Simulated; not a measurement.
## P_B in BP (F-43m), charge −1

Aim: the structure, spin and electronic states of P_B in BP (F-43m) with charge −1. The model is a cell of 54 host atoms with 1 B taken out and 1 P put in.

Main program and level: unnamed code; plane-wave PAW DFT, r2SCAN; relaxation and single points of a defect supercell at fixed charge in a uniform background.

Report form: the programs' logs are mostly left out.

## (1) The starting structure

The cell holds 54 atoms: 26 B and 28 P. Cell: a = 9.623 Å, b = 9.623 Å, c = 9.623 Å, α = 60.0°, β = 60.0°, γ = 60.0°. It derives from BP (space group F-43m). Nearest the centre at fractional (0.667, 0.333, 0.667): P47 at 0.00 Å, P22 at 1.96 Å, P40 at 1.96 Å, P24 at 1.96 Å, P28 at 1.96 Å, B41 at 3.21 Å, B35 at 3.21 Å, B29 at 3.21 Å. The cell carries charge −1.

As a file:

```xyz
54
Lattice="0.0000 6.8046 6.8046 6.8046 0.0000 6.8046 6.8046 6.8046 0.0000" Properties=species:S:1:pos:R:3 pbc="T T T"
B     0.0000    0.0000    0.0000
P     3.4023    3.4023    3.4023
B     2.2682    2.2682    0.0000
P     5.6705    5.6705    3.4023
B     4.5364    4.5364    0.0000
P     7.9386    7.9386    3.4023
B     2.2682    0.0000    2.2682
P     5.6705    3.4023    5.6705
B     4.5364    2.2682    2.2682
P     7.9386    5.6705    5.6705
B     6.8046    4.5364    2.2682
P    10.2068    7.9386    5.6705
B     4.5364    0.0000    4.5364
P     7.9386    3.4023    7.9386
B     6.8046    2.2682    4.5364
P    10.2068    5.6705    7.9386
B     9.0727    4.5364    4.5364
P    12.4750    7.9386    7.9386
B     0.0000    2.2682    2.2682
P     3.4023    5.6705    5.6705
B     2.2682    4.5364    2.2682
P     5.6705    7.9386    5.6705
B     4.5364    6.8046    2.2682
P     7.9386   10.2068    5.6705
B     2.2682    2.2682    4.5364
P     5.6705    5.6705    7.9386
B     4.5364    4.5364    4.5364
P     7.9386    7.9386    7.9386
B     6.8046    6.8046    4.5364
P    10.2068   10.2068    7.9386
B     4.5364    2.2682    6.8046
P     7.9386    5.6705   10.2068
B     6.8046    4.5364    6.8046
P    10.2068    7.9386   10.2068
B     9.0727    6.8046    6.8046
P    12.4750   10.2068   10.2068
B     0.0000    4.5364    4.5364
P     3.4023    7.9386    7.9386
B     2.2682    6.8046    4.5364
P     5.6705   10.2068    7.9386
B     4.5364    9.0727    4.5364
P     7.9386   12.4750    7.9386
B     2.2682    4.5364    6.8046
P     5.6705    7.9386   10.2068
B     4.5364    6.8046    6.8046
P     7.9386   10.2068   10.2068
P     6.8046    9.0727    6.8046
P    10.2068   12.4750   10.2068
B     4.5364    4.5364    9.0727
P     7.9386    7.9386   12.4750
B     6.8046    6.8046    9.0727
P    10.2068   10.2068   12.4750
B     9.0727    9.0727    9.0727
P    12.4750   12.4750   12.4750
```

Screening for the image-charge correction: ε∞ = 9.31, ε0 = 9.42, computed on the host (DFPT, PBEsol, on the r2SCAN cell), and a cell off the functional's own equilibrium shifts the ionic part.

The cell's shortest repeat is 9.6 Å.

The run is spin-polarised, with the moment locked to 1 μB.

## (2) Geometry, r2SCAN

Random displacements of about 0.05 Å break the site symmetry at the start, so that the relaxation can reach a distorted minimum if there is one. Forces are taken on a 2×2×2 shifted mesh. The cell holds 1 electron more than the neutral one, with a uniform background that keeps it neutral on the whole. The electron count is odd, so at least one spin is unpaired; this run locks the moment at 1 μB.

qm1_M1.relax/input.yaml reads:

```yaml
crystal:
  lattice:
    - [0.0, 2.26818541, 2.26818541]
    - [2.26818541, 0.0, 2.26818541]
    - [2.26818541, 2.26818541, 0.0]
  atoms:
    - { symbol: B, position: [0.0, 0.0, 0.0] }
    - { symbol: P, position: [0.75, 0.75, 0.75] }
  supercell: [3, 3, 3]
  defects: [{ substitution: { at: 46, symbol: P } }]
total_charge: -1
basis:
  ecutwfc: 500
  xc_grid: 2
hamiltonian:
  xc: r2scan
  pseudopotentials: { kind: paw, paw: { folder: soft_1 } }
kpoints:
  mp_grid: { grid: [2, 2, 2], shift: [0.5, 0.5, 0.5] }
magnetization:
  spin_polarized: true
  initial_magnetization: 1
  spin_locking: { lock_magnetization: hard }
scf:
  occupations: { method: fixed }
  max_iter: 100
output:
  forces: true
  charged_corrections: { epsilon: 9.31, static_epsilon: 9.42 }
relax:
  f_tol: 0.02
  max_steps: 80
  random_displacement: { amplitude: 0.05, seed: 5101 }
checkpoint:
  write: "../qm1_M1.relax.run"
  compress: false
  write_wavefunctions: true
  write_every: 100000
```

Launch:

```
dft run input.yaml --threads 4 --pin off --max-ram 7536MiB --backend cpu --events-out ev --progress --plain --runs-dir out
```

Elapsed: 18 min, on 4 threads of Arm Neoverse N1, shared host; peak memory 3.5 GiB; 70 min of CPU time.

Relaxation path:

```csv
step,energy less that of the first step (eV),largest force component (eV/Å)
1,0.0000,4.4413
2,-3.0858,1.3875
3,-3.5629,0.5790
4,-3.5845,0.6561
5,-3.6276,0.1001
6,-3.6289,0.0348
7,-3.6292,0.0190
8,-3.6292,0.0122
9,-3.6292,0.0070
10,-3.6293,0.0044
```

The atoms that moved most (Å, from the sites as typed, ahead of the random displacement, the mean shift of all atoms taken out):

```csv
atom,dx,dy,dz,length
P24,0.116,0.116,-0.135,0.212
P40,-0.132,0.120,0.115,0.212
P28,0.119,-0.131,0.115,0.212
P22,-0.121,-0.121,-0.124,0.211
P47,0.038,0.038,0.063,0.083
B5,-0.021,0.020,-0.006,0.030
B35,0.020,-0.021,-0.006,0.030
B37,-0.008,0.018,-0.021,0.029
```

The largest force component ends at 0.0044 eV/Å, within the tolerance of 0.02 eV/Å. The energy fell by 3.63 eV, counted from the randomly displaced start.

Neighbours of P47 at the end:

```csv
atom,distance (Å)
P28,2.141
P40,2.141
P24,2.171
P22,2.256
B53,3.162
B11,3.162
B43,3.176
B51,3.217
B9,3.217
B35,3.237
B5,3.238
B25,3.254
B37,3.254
```

## (3) Single point on the relaxed structure

This run also reports how far each state near the gap is spread, and the spin density at the nuclei.

qm1_M1.point/input.yaml reads:

```yaml
crystal:
  checkpoint: "../qm1_M1.relax.run"
  host: checkpoint
total_charge: -1
basis:
  ecutwfc: 500
  xc_grid: 2
hamiltonian:
  xc: r2scan
  pseudopotentials: { kind: paw, paw: { folder: soft_1 } }
kpoints:
  mp_grid: { grid: [2, 2, 2], shift: [0.5, 0.5, 0.5] }
magnetization:
  spin_polarized: true
  initial_magnetization: 1
  spin_locking: { lock_magnetization: hard }
scf:
  occupations: { method: fixed }
  max_iter: 100
output:
  forces: true
  eigenvalues: true
  charged_corrections:
    epsilon: 9.31
    static_epsilon: 9.42
    defect_position: [0.666667, 0.333333, 0.666667]
  eigenstates: { localisation: true }
  populations: true
  efg: {}
checkpoint:
  read: "../qm1_M1.relax.run"
  write: "../qm1_M1.point.run"
  compress: false
  write_wavefunctions: false
  write_every: 100000
```

The job ended after 85 s (4 threads; peak memory 2.9 GiB).

States next to the filling edge at the first k-point, on the run's own zero (eigenstates.tsv). The participation number counts the atoms that a state is spread over, of 54; bands count from 0.

```
spin  band  energy (eV)  occupation  participation  largest share on  share
down   103        8.121        1.00           53.0               B33   0.02
down   104        8.128        1.00           53.2               B19   0.02
down   105        8.318        1.00           52.9               B21   0.02
down   106        9.062        1.00           52.6               B15   0.02
down   107        9.070        1.00           52.8               B23   0.02
down   108       10.693        1.00           28.6               P47   0.09
down   109       11.019        0.00           40.0               P47   0.08
down   110       11.037        0.00           42.1               P47   0.07
down   111       11.219        0.00           32.0               P47   0.10
down   112       11.379        0.00           44.8               P24   0.05
down   113       11.381        0.00           44.8               P28   0.04
  up   104        8.105        1.00           53.1               B19   0.02
  up   105        8.297        1.00           52.6               B21   0.03
  up   106        9.049        1.00           52.6               B15   0.02
  up   107        9.050        1.00           52.7               B23   0.02
  up   108       10.579        1.00           26.4               P47   0.09
  up   109       10.911        1.00           32.6               P47   0.10
  up   110       10.993        0.00           38.8               P47   0.08
  up   111       11.027        0.00           21.4               P47   0.14
  up   112       11.333        0.00           45.3               P24   0.05
  up   113       11.354        0.00           44.6               P28   0.04
  up   114       11.572        0.00           48.7               P14   0.04
```

Valence electrons by atom (Löwdin), nearest atoms first, with the excess over far atoms of the same element, which can also hold differences between inequivalent host sites (the log counts sites from 0):

```
atom  distance from the centre (Å)  electrons  excess
 P47                          0.08      4.844   0.539
 P22                          2.17      4.419   0.114
 P28                          2.17      4.354   0.049
 P24                          2.18      4.374   0.069
 P40                          2.18      4.354   0.049
 B29                          3.23      3.670   0.013
 B45                          3.23      3.670   0.013
 B41                          3.23      3.670   0.013
```

The largest moments in the atoms' spheres: P47 0.09, P22 0.06, P24 0.02, P40 0.01, P28 0.01, P34 0.01 μB.

Contact couplings A = (2/3) μ0 ge μB gN μN ρs / (2S h), for each element's most abundant magnetic isotope:

```csv
atom,isotope,distance from the centre (Å),contact spin density (e/Å³),A (MHz)
P47,31P,0.08,2.03,544.2
P22,31P,2.17,1.45,390.0
P24,31P,2.18,0.711,190.7
P40,31P,2.18,0.369,98.9
P28,31P,2.17,0.360,96.6
P4,31P,4.93,0.229,61.4
P34,31P,4.94,0.228,61.1
P16,31P,4.94,0.212,56.9
P20,31P,4.94,0.212,56.9
P10,31P,3.76,0.205,55.1
```

## (4) A variation

The same structure is run with another model, to see what that does to the forces and levels; the change is named below.

qm1_M1.try0/input.yaml reads:

```yaml
crystal:
  lattice:
    - [0.0, 6.80455623, 6.80455623]
    - [6.80455623, 0.0, 6.80455623]
    - [6.80455623, 6.80455623, 0.0]
  atoms:
    - { symbol: B, position: [0.00042314, -0.00043493, -2.067e-05] }
    - { symbol: P, position: [0.25093156, 0.24970399, 0.24983566] }
[... 19 atom lines left out ...]
    - { symbol: P, position: [0.57453798, 0.240753, 0.57461599] }
[... 1 atom line left out ...]
    - { symbol: P, position: [0.5737279, 0.23993619, 0.94349899] }
    - { symbol: B, position: [0.33023715, 0.33353199, 0.00218576] }
[... 2 atom lines left out ...]
    - { symbol: P, position: [0.57365313, 0.61009715, 0.57389578] }
    - { symbol: B, position: [0.33063688, 0.33406763, 0.66765316] }
[... 10 atom lines left out ...]
    - { symbol: P, position: [0.94389396, 0.23985711, 0.57389] }
    - { symbol: B, position: [0.66784117, -0.00313744, 0.6676493] }
[... 1 atom line left out ...]
    - { symbol: B, position: [0.66717153, 0.33339311, 0.00192227] }
[... 1 atom line left out ...]
    - { symbol: B, position: [0.66786671, 0.33408974, 0.33036021] }
[... 1 atom line left out ...]
    - { symbol: P, position: [0.6715752, 0.33789044, 0.66753148] }
[... 3 atom lines left out ...]
    - { symbol: B, position: [0.66712162, 0.66887818, 0.33019875] }
[... 1 atom line left out ...]
    - { symbol: B, position: [0.66692998, 0.66915941, 0.66677354] }
    - { symbol: P, position: [0.91697771, 0.91632481, 0.91649204] }
  host:
    repeats: [3, 3, 3]
    atoms:
      - { symbol: B, position: [0.0, 0.0, 0.0] }
      - { symbol: P, position: [0.75, 0.75, 0.75] }
total_charge: -1
basis:
  ecutwfc: 500
  xc_grid: 2
hamiltonian:
  xc: r2scan
  dispersion: d3bjatm
  pseudopotentials: { kind: paw, paw: { folder: soft_1 } }
kpoints:
  mp_grid: { grid: [2, 2, 2], shift: [0.5, 0.5, 0.5] }
magnetization:
  spin_polarized: true
  initial_magnetization: 1
  spin_locking: { lock_magnetization: hard }
scf:
  occupations: { method: fixed }
  max_iter: 100
output:
  forces: true
  eigenvalues: true
  charged_corrections:
    epsilon: 9.31
    static_epsilon: 9.42
    defect_position: [0.666667, 0.333333, 0.666667]
```

It took 3.3 min on 4 threads; peak memory 3.1 GiB.

The change under test: hamiltonian.dispersion = "d3bjatm". Keys that steer the run, such as step limits, occupations and the start, can differ too, as the input shows.

The dispersion term adds to the total energy, which moves by -7.21 eV. The largest force component is 0.005 eV/Å, against 0.004 at the end of the first run.

From the caveats of place-levels on the r2SCAN run of this state at a 2×2×2 shifted mesh, each cut to its opening words:

- charge −1 (1 μB): it parts from the run at its places by a charge that spreads by about 1.6 Å along one vector (1.4 Å or more is wide), by its potential at epsilon 9.31, taken [...]
- charge −1 (1 μB): a band-filling correction moves a carrier to the host's band edge, which changes its energy by -0.551 eV
- charge −1 (1 μB): filled levels lie above empty ones at the fixed electron count
- charge −1 (1 μB): flagged: stability check not made

## (5) Summary of results

```
charge                                                                 : −1
total moment                                                           : 1.00 μB, locked in the input
energy gained in the first finished relaxation of this state as set up : 3.63 eV, from the randomly displaced start
largest displacement from the ideal sites                              : 0.21 Å
neighbours of P47                                                      : P 2.14, P 2.14, P 2.17, P 2.26, B 3.16, B 3.16, B 3.18, B 3.22, B 3.22 Å
move of P47 off its site                                               : 0.08 Å
states at the filling edge                                             : highest filled above lowest empty
```

At charge −1 the cell relaxes by 3.63 eV from its start (a figure that depends in part on that start) in its first finished relaxation; after the last one (r2SCAN) atoms stand up to 0.21 Å from the ideal sites. place-levels (r2SCAN) holds charge −1 at 1 μB, and puts (0/−1) at 1.49 eV (with band filling) (no change of the lowest state) and (−1/−2) at 1.45 eV (with band filling) (no change of the lowest state) above the valence top, with a gap of 1.41 eV. The energy fell by 3.629 eV from the randomly displaced start; against the sites as typed, P24 ends farthest off, by 0.21 Å, once the mean shift is taken out. Against a neutral run at the same places, place-levels reads the difference in charge as wide (1.57 Å where it is widest against the cell, wide from 1.36 Å); the carrier so read can be that of either run. Under r2SCAN at a 2×2×2 shifted mesh, the highest filled level lies above the lowest empty one, over k-points or spin channels, which fixed occupations don't describe. Under r2SCAN at a 2×2×2 shifted mesh, the place-levels run that reads this state adds a band-filling term of -0.55 eV, which it does where it finds carriers beyond a band edge of the host. Under r2SCAN the spin or a carrier reads as spread out; as far as it is, those hyperfine couplings shrink as the cell grows and aren't those of a centre alone. Keep in mind: r2SCAN makes the gap too small and tends to spread out bound carriers.

[Logs are printed without paths, hosts, clocks, repeated set-up lines and the standing remarks that a program may print on its own settings, such as how far it seeks lower states.]

[Hosts, paths, dates, database ids (printed as entryN), source tags and the programs' standing remarks are cut or masked in the printed files.]

[A defect's name tells the site on which it was built; relaxed atoms can leave that site.]

[For some hosts the program warned that the k-mesh of the response run may be too coarse for force constants and the static dielectric constant; such warnings are not shown here.]
